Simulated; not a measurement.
# BaLiF3 (Pm-3m):H_i (+1), local modes and isotope shifts

Aim: the vibrational modes that H_i brings to BaLiF3 (Pm-3m) at charge +1. Model: a cell of 80 host atoms with 1 H put in, relaxed beforehand.

Calculated with an electronic-structure code; plane-wave PAW DFT, r2SCAN; finite-displacement force constants among the atoms nearest to a defect, the others at rest.

### Step 1. The starting structure

The cell holds 81 atoms: 16 Ba, 16 Li, 48 F and 1 H. Cell: a = 11.263 Å, b = 11.263 Å, c = 11.263 Å, α = 60.0°, β = 60.0°, γ = 60.0°. It derives from BaLiF3 (space group Pm-3m). Nearest the centre at fractional (0.438, 0.312, 0.812): F55 at 0.86 Å, H81 at 1.02 Å, Li14 at 1.28 Å, F8 at 1.97 Å, F40 at 2.20 Å, F49 at 2.20 Å, F77 at 2.27 Å, Ba71 at 3.03 Å. The cell carries charge +1.

The cell's shortest repeat is 11.3 Å.

### Step 2. Vibrational modes, charge +1

Displacing only the atoms next to the defect is far cheaper than the whole cell and serves for modes that stay there; each atom costs up to six self-consistent solves.

The 7 atoms nearest to the defect's starting centre are displaced in turn, the others stay at rest.

phon.qp1/input.yaml reads:

```yaml
crystal:
  lattice:
    - [0.0, 7.96391308, 7.96391308]
    - [7.96391308, 0.0, 7.96391308]
    - [7.96391308, 7.96391308, 0.0]
  atoms:
    - { symbol: Ba, position: [-0.00023116426, -0.00153510271, 0.00130515427] }
    - { symbol: Ba, position: [0.25210402027, 0.25025667556, 0.25231733309] }
    - { symbol: Li, position: [0.12380557535, 0.11749493381, 0.12641185158] }
[... 2 atom lines left out ...]
    - { symbol: F, position: [0.2515149267, 0.00050038187, -0.00129735421] }
[... 1 atom line left out ...]
    - { symbol: F, position: [0.27548879793, 0.24676331549, -0.02525938671] }
    - { symbol: F, position: [0.0063785199, 0.25040263438, -0.00354587678] }
    - { symbol: F, position: [0.25375929257, 0.00300880545, 0.24383462166] }
[... 1 atom line left out ...]
    - { symbol: Ba, position: [0.23979759288, 0.24943634677, 0.73821821537] }
[... 1 atom line left out ...]
    - { symbol: Li, position: [0.37586934794, 0.40826106493, 0.87433619663] }
[... 6 atom lines left out ...]
    - { symbol: Ba, position: [-0.00211727159, 0.50446864865, -0.00187976815] }
[... 4 atom lines left out ...]
    - { symbol: F, position: [0.24749007254, 0.5028216275, 0.00271569958] }
[... 5 atom lines left out ...]
    - { symbol: Ba, position: [0.24889861012, 0.75669670917, 0.7472673748] }
    - { symbol: Li, position: [0.1260830928, 0.62578306997, 0.62450982529] }
[... 2 atom lines left out ...]
    - { symbol: F, position: [0.25044589221, 0.50001330245, 0.49999858267] }
    - { symbol: F, position: [0.00156184454, 0.50003274729, 0.74889542665] }
[... 2 atom lines left out ...]
    - { symbol: F, position: [0.25359542008, 0.50159587164, 0.75189637283] }
    - { symbol: Ba, position: [0.51199628641, -0.0227552102, 0.01041299857] }
[... 1 atom line left out ...]
    - { symbol: Li, position: [0.62569038616, 0.12617293685, 0.12412395467] }
[... 2 atom lines left out ...]
    - { symbol: F, position: [0.75020744709, 0.00025181231, -0.00023378656] }
    - { symbol: F, position: [0.50131440974, 0.00027870542, 0.24864597955] }
[... 1 atom line left out ...]
    - { symbol: F, position: [0.4983274811, 0.25688899073, -0.0033709724] }
[... 2 atom lines left out ...]
    - { symbol: Ba, position: [0.75395896698, 0.25028542631, 0.75049012012] }
    - { symbol: Li, position: [0.62798387656, 0.1175714414, 0.62223389313] }
[... 1 atom line left out ...]
    - { symbol: F, position: [0.4770318015, 0.24691142459, 0.77319405129] }
[... 1 atom line left out ...]
    - { symbol: F, position: [0.5001712673, 0.00064518133, 0.75004997529] }
    - { symbol: F, position: [0.74337943503, 0.2512832536, 0.50684155524] }
    - { symbol: F, position: [0.49805722504, 0.25041196942, 0.50471797779] }
    - { symbol: F, position: [0.74550001845, 0.00296140541, 0.75215715486] }
    - { symbol: Ba, position: [0.50293695872, 0.50265359834, 0.0013109582] }
[... 9 atom lines left out ...]
    - { symbol: Ba, position: [0.4997271502, 0.50452770864, 0.49624456513] }
[... 1 atom line left out ...]
    - { symbol: Li, position: [0.62581976038, 0.6264904094, 0.62437091263] }
[... 2 atom lines left out ...]
    - { symbol: F, position: [0.75105615751, 0.50104596145, 0.49915811205] }
    - { symbol: F, position: [0.50417440384, 0.50296578973, 0.74603605634] }
[... 1 atom line left out ...]
    - { symbol: F, position: [0.50019977575, 0.75189893978, 0.49917679463] }
    - { symbol: F, position: [0.75102218365, 0.50106591358, 0.75000958094] }
    - { symbol: H, position: [0.37631565104, 0.24595590657, 0.87390919924] }
  host:
    repeats: [2, 2, 2]
    atoms:
      - { symbol: Ba, position: [0.0, 0.0, 0.0] }
      - { symbol: Ba, position: [0.5, 0.5, 0.5] }
      # ... 8 more atoms of the perfect host
total_charge: 1
basis:
  ecutwfc: 500
  xc_grid: 2
hamiltonian:
  xc: r2scan
kpoints:
  mp_grid: { grid: [1, 1, 1] }
scf:
  occupations: { method: fermi_dirac, width: 0.01 }
  max_iter: 60
output: {}
checkpoint:
  read: "../qp1.relax_smeared.run"
  write: "../phon.qp1.run"
  compress: false
  write_wavefunctions: false
  write_every: 100000
phonons:
  supercell: [1, 1, 1]
  displaced_sites: [7, 13, 39, 48, 54, 76, 80]
```

Run with:

```bash
$ dft run input.yaml --threads 4 --pin off --max-ram 7536MiB --backend cpu --events-out ev --progress --plain --runs-dir out
```

Numbers of over 12 decimals in the logs are rounded to 6 here.

The log of the run:

```text
[... repeated set-up lines and file paths are left out, and long positions are rounded to six places ...]
Warning: basis.xc_grid 2: finite-displacement phonons take 5 at the least, and a number is run as typed, so the frequencies can be off [figures from the program's tests cut]
Engine: dft, aarch64-unknown-linux-gnu
Pseudopotentials: kind: paw
Pseudopotential: Ba, paw, valence charge 10, recommended cutoff 500 eV (meta_gga), Ba.paw
Pseudopotential: Li, paw, valence charge 3, recommended cutoff 500 eV (meta_gga), Li.paw
Pseudopotential: F, paw, valence charge 7, recommended cutoff 500 eV (meta_gga), F.paw
Pseudopotential: H, paw, valence charge 1, recommended cutoff 500 eV (meta_gga), H.paw
Functional definition: r2SCAN
  parameter k0 = 0.174
  parameter k1 = 0.065
  parameter a1 = 4.9479
  exchange = r2scan_x(k0 = k0, k1 = k1, a1 = a1)
  correlation = r2scan_c
Crystal: 81 atoms, lattice volume = 1010.205 Å³
Basis set: ecut = 500 eV, 25749 PW (Γ), exchange–correlation on 180×180×180 points (8 copies of the dense FFT grid, shifted against one another)
Bands: 353, of which v1, the nominal top of the filled ones, is band 272 counted from 1 (271 counted from 0)
Symmetry: 1 space group operations
k-points: 1
Non-local potential: Ba, projectors of the file, l = 0: 3, l = 1: 2, l = 2: 2, l = 3: 2
Non-local potential: Li, projectors of the file, l = 0: 3, l = 1: 2, l = 2: 1
Non-local potential: F, projectors of the file, l = 0: 2, l = 1: 2, l = 2: 1
Non-local potential: H, projectors of the file, l = 0: 2, l = 1: 1
PAW form: soft (Blöchl's): semilocal exchange-correlation on the pseudo side does not see the compensation charge
PAW frozen core: Ba, regenerated for the run's functional (the file was generated under x = pbe(κ = 0.804, μ = 0.219515), c = pbe(β = 0.066725))
PAW frozen core: F, regenerated for the run's functional (the file was generated under x = pbe(κ = 0.804, μ = 0.219515), c = pbe(β = 0.066725))
PAW one-centre angular grid: Ba, 302 points (default); XC on 160 Gauss nodes
PAW one-centre angular grid: Li, 302 points (default); XC on 327 of its mesh's 2665 points in the sphere
PAW one-centre angular grid: F, 302 points (default); XC on 160 Gauss nodes
PAW one-centre angular grid: H, 302 points (default); XC on 160 Gauss nodes
Initial density: read from a saved state, or passed on in memory by an earlier SCF of this step, an earlier step, the calling program or the single point that the run made first
Initial wavefunctions: those read from a saved state, or passed on in memory by an earlier step or the calling program
Functional: x = r2scan, c = r2scan; τ floored in thin density (d = 2e-4 eV/Å³)
iter 1 solved again at ethr=2.98e-12 eV; its pass at ethr=3.10e-3 eV (dr2=1.62e-8 eV) is discarded
SCF iter   1: F=—  HF=-137768.735467 eV  |F-HF|=—  |Δ(HF+E_count)|=         —  Δρ=1.60e-6  dr2=1.62e-8  dr2_τ=2.02e-9  ethr=2.98e-12  ⟨swp⟩=3.0  Hψ=1251  notcnv=0
preconditioner: auto → Resta (q_TF=auto, 2.461 Å⁻¹)  ε∞=3.1  [insulator: Δε(μ)=7.376 eV  Ē_g=18.041 eV  σ=0.010 eV  W_gap=1.00  n_scr=258 (ndim 8)  ℏωp=26.4 eV  f_vac=0.000  D(μ)=0.00/eV (n_scr^D=0)  ε∞_Penn≈3.1]
SCF iter   2: F=—  HF=-137768.735467 eV  |F-HF|=—  |Δ(HF+E_count)|=   4.48e-9  Δρ=9.37e-7  dr2=6.69e-9  dr2_τ=6.97e-10  ethr=2.97e-12  ⟨swp⟩=2.0  Hψ=454  notcnv=0
SCF iter   3: F=—  HF=-137768.735467 eV  |F-HF|=—  |Δ(HF+E_count)|=   2.68e-9  Δρ=2.37e-7  dr2=3.03e-10  dr2_τ=3.98e-10  ethr=1.23e-12  ⟨swp⟩=3.0  Hψ=605  notcnv=0
SCF iter   4: F=-137768.735467 eV  HF=-137768.735467 eV  |F-HF|=8.73e-11  |Δ(HF+E_count)|=  6.11e-10  Δρ=7.50e-8  dr2=1.40e-11  dr2_τ=5.17e-11  ethr=1.00e-12  ⟨swp⟩=4.0  Hψ=1140  notcnv=0
SCF 1 converged in 4 iterations: F = -137768.735467 eV  dr2 = 1.40e-11
[...]
SCF 2 converged in 2 iterations: F = -137768.735467 eV  dr2 = 4.69e-12
[...]
SCF 10 converged in 5 iterations: F = -137768.735428 eV  dr2 = 1.33e-12
[...]
SCF 11 converged in 8 iterations: F = -137768.735453 eV  dr2 = 3.98e-13
[...]
SCF 12 converged in 4 iterations: F = -137768.735454 eV  dr2 = 5.94e-12
[...]
SCF 13 converged in 8 iterations: F = -137768.735428 eV  dr2 = 3.65e-12
[...]
SCF 14 converged in 4 iterations: F = -137768.735435 eV  dr2 = 2.09e-12
[...]
SCF 40 converged in 5 iterations: F = -137768.735459 eV  dr2 = 1.22e-12
[...]
SCF 41 converged in 8 iterations: F = -137768.735456 eV  dr2 = 3.96e-13
[...]
SCF 42 converged in 5 iterations: F = -137768.735457 eV  dr2 = 1.94e-12
[...]
SCF 43 converged in 8 iterations: F = -137768.735441 eV  dr2 = 3.78e-13
[...]
SCF 44 converged in 4 iterations: F = -137768.735436 eV  dr2 = 1.66e-12
SCF converged after 2 iterations
Free energy (F): -137768.735467 eV
Harris-Foulkes:  -137768.735467 eV  (|F-HF|=5.82e-11)
Internal energy: -137768.735467 eV  (E = F + TS)
E sigma→0 (E₀):  -137768.735467 eV
Fermi energy:    8.180707 eV
--- Per-component energies (eV) ---
  E_band       = -2804.743263
  E_kinetic    = 13131.952959
  E_local      = -30725.450137  (includes V_loc(G=0)·N_el)
  E_nonlocal   = 3850.688079
  E_hartree    = 11410.718785
  E_xc         = -6557.239850
  E_vxc        = -8277.712062  (∫ρ·V_xc dr)
  E_paw        = -94118.590117  (= ΣΔE_a)
  E_vpaw       = -4149.555428  (= ΣTr[D̂ρ^β])
  E_aug_tail   = 0.051274  (compensation charges beyond the density's cutoff)
  E_vtau       = 543.844483  (kinetic-family band-sum trace: ∫τ·v_τ [+ j·A + Jᵃ·Aᵃ] dr)
  E_ewald      = -34760.486323
  E_core_change = -0.380139  (= ΣΔE_core)
  E_smearing   = -0.000000  (= −TS)
  E_closure    = -0.000000  (closes the sum)
  E_deformation_potential = 18.024788  (in the stress; not in F)
  Σ components = -137768.735467   (vs F -137768.735467, Δ=0.00e0)
--- Forces (eV/Å), atoms counted from 1 ---
  atom   1  Ba     0.00015048     0.00059525    -0.00254423
  atom   2  Ba     0.00102204     0.00083512     0.00016607
  [... 5 atoms left out ...]
  atom   8  F      0.00216725    -0.00014026    -0.00148341
  [... 5 atoms left out ...]
  atom  14  Li    -0.00036738     0.00009424    -0.00084576
  [... 11 atoms left out ...]
  atom  26  F     -0.00041860    -0.00022644     0.00047032
  [... 13 atoms left out ...]
  atom  40  F      0.00053773    -0.00040887     0.00039345
  [... 8 atoms left out ...]
  atom  49  F      0.00030481    -0.00031115     0.00001688
  [... 2 atoms left out ...]
  atom  52  Ba    -0.00213760     0.00066583    -0.00246511
  [... 2 atoms left out ...]
  atom  55  F      0.00155225    -0.00005074    -0.00051479
  [... 15 atoms left out ...]
  atom  71  Ba    -0.00234409    -0.00042025    -0.00306530
  [... 5 atoms left out ...]
  atom  77  F     -0.00042819    -0.00028292     0.00104610
  [... 3 atoms left out ...]
  atom  81  H     -0.00104190    -0.00011659    -0.00055078
  max |Σ_I F_I| component: 1.30e-2 eV/Å
--- Band table (eV) ---
  k-point 0: bands = ["-37.7920", "-37.4235", "-37.4212", "-37.3254", [... 345 left out ...] "16.8912", "16.8980", "16.9814", "17.0713"]
--- Phonons: 42 displaced members + reference (amplitude 0.0025 Å, Σ member SCF iterations 257) ---
  symmetry images taken by strict's conditions (phonons.symmetry_images: auto; settled by no image being taken that strict refuses)
  force constants formed among 7 of 81 sites (F 7, Li 13, F 39, F 48, F 54, F 76, H 80); the other 74 at rest. The modes move the named sites alone.
  the frequencies, the zero-point energy and the sums are of the block with the acoustic sum rule laid on its rows. Row sums over every site: 7.9e-2 eV/Å² at the most
  transpose residual: 2.1e-4 eV/Å²
  largest component of a force at the reference: 2.2e-3 eV/Å on a named site, 3.3e-3 eV/Å on a site at rest
  frequencies among the named sites at Γ of the cell (cm⁻¹): 107.72 155.75 172.45 183.66 188.93 200.06 200.20 226.80 243.01 244.38 263.15 281.50 289.52 331.75 363.22 509.71 548.27 656.14 1289.00 1381.56 1474.29
  unstable modes among the named sites: 0
  frequencies as built, with no sum rule (cm⁻¹): 108.61 155.83 172.15 183.57 188.73 199.65 200.10 226.35 242.65 244.12 263.19 280.98 288.58 331.35 362.99 510.64 548.14 656.32 1289.04 1381.07 1474.54
  zero-point energy: 0.577213 eV/cell   skipped modes (ω ≤ 0): 0
  not written: the harmonic force-constant file, the file of eigenvectors (these modes' are written with the force constants), the density of states and the dispersion, which are of every site
```

Run time: 10 min. Hardware: 4 threads of Arm Neoverse V2, shared host; peak memory 2.2 GiB; 40 min of CPU time.

The column dr2 measures how far the density is from self-consistency, as an energy; F and HF (Harris–Foulkes) agree once it is small.

Frequencies (cm⁻¹): 108, 156, 172, 184, 189, 200, 200, 227, 243, 244, 263, 282, 290, 332, 363, 510, 548, 656, 1289, 1382, 1474.

The highest modes, neighbours within 0.3 cm⁻¹ together, with the atoms that hold the largest share of the mass-weighted motion:

| mode (cm⁻¹) | modes | mostly on | share |
| --- | --- | --- | --- |
| 1474 | 1 | H81 | 0.97 |
| 1382 | 1 | H81 | 0.95 |
| 1289 | 1 | H81 | 0.98 |
| 656 | 1 | 2 F atoms | 0.99 |
| 548 | 1 | Li14 | 0.77 |
| 510 | 1 | Li14 | 0.95 |
| 363 | 1 | Li14 | 0.87 |
| 332 | 1 | 4 F atoms | 0.88 |
| 290 | 1 | 5 F atoms | 0.94 |
| 282 | 1 | 4 F atoms | 0.94 |
| 263 | 1 | 4 F atoms | 0.97 |
| 244 | 1 | 4 F atoms | 0.99 |

Displacements in the mode at 1474 cm⁻¹, the longest set to 1:

| atom | x | y | z |
| --- | --- | --- | --- |
| H81 | 0.71 | 0.00 | 0.71 |
| Li14 | -0.04 | 0.00 | -0.04 |

The same force constants with one atom's mass changed (harmonic; one of equivalent atoms and modes; a selection: the three modes with most weight on each atom were tried, and rows pass where the shift fits the atom's share). 0.113 u is the muon, whose zero-point motion makes the harmonic value poor.

| atom | mass (u) | new mass (u) | mode (cm⁻¹) | with the new mass (cm⁻¹) | old over new |
| --- | --- | --- | --- | --- | --- |
| H81 | 1.008 | 0.113 | 1474 | 4340 | 0.340 |
| H81 | 1.008 | 0.113 | 1382 | 4031 | 0.343 |
| H81 | 1.008 | 0.113 | 1289 | 3805 | 0.339 |
| H81 | 1.008 | 2.014 | 1474 | 1060 | 1.391 |
| H81 | 1.008 | 2.014 | 1382 | 1002 | 1.379 |
| H81 | 1.008 | 2.014 | 1289 | 923 | 1.397 |
| H81 | 1.008 | 3.016 | 1474 | 882 | 1.671 |
| H81 | 1.008 | 3.016 | 1382 | 840 | 1.644 |
| H81 | 1.008 | 3.016 | 1289 | 764 | 1.688 |
| Li14 | 6.940 | 6.015 | 548 | 580 | 0.946 |
| Li14 | 6.940 | 6.015 | 510 | 546 | 0.934 |
| Li14 | 6.940 | 6.015 | 363 | 387 | 0.938 |

### Step 3. What came out

```
atoms displaced      : 7
highest modes        : 1474, 1382, 1289, 656 cm⁻¹
highest mode lies on : H81, share 0.97
```

In words: The highest mode among the displaced atoms lies at 1474 cm⁻¹, with a share of 0.97 on H81. More than 3 % above the host's highest zone-centre mode (486 cm⁻¹, from a linear-response run of the host's unit cell, which may be at another functional or a lower cutoff, so it is good to some per cent) lie 1474 cm⁻¹ (H81), 1382 cm⁻¹ (H81), 1289 cm⁻¹ (H81), 656 cm⁻¹ (2 F atoms), 548 cm⁻¹ (Li14), 510 cm⁻¹ (Li14). A mode above the host's spectrum can't spread into the crystal, and holding atoms can only lower the highest mode, so that one is local unless the host has higher modes off the zone centre. In the relaxed cell the nearest neighbours of H81 are F55 at 1.13 Å, F8 at 1.14 Å and Li14 at 1.83 Å. Deuterium moves the 1474 cm⁻¹ mode to 1060 cm⁻¹, a ratio of 1.391 against √2 = 1.414 for a hydrogen on a fixed wall. Limits: harmonic modes at zero temperature, the far atoms held, one cell of 81 atoms sampled at the zone centre, and r2SCAN's own bond lengths, which move frequencies by a few per cent. The run warns that the grid of the exchange–correlation energy is coarse for finite displacements.

[Logs are printed without paths, hosts, clocks, repeated set-up lines and the standing remarks that a program may print on its own settings, such as how far it seeks lower states.]

[Hosts, paths, dates, database ids (printed as entryN), source tags and the programs' standing remarks are cut or masked in the printed files.]

[For some hosts the program warned that the k-mesh of the response run may be too coarse for force constants and the static dielectric constant; such warnings are not shown here.]
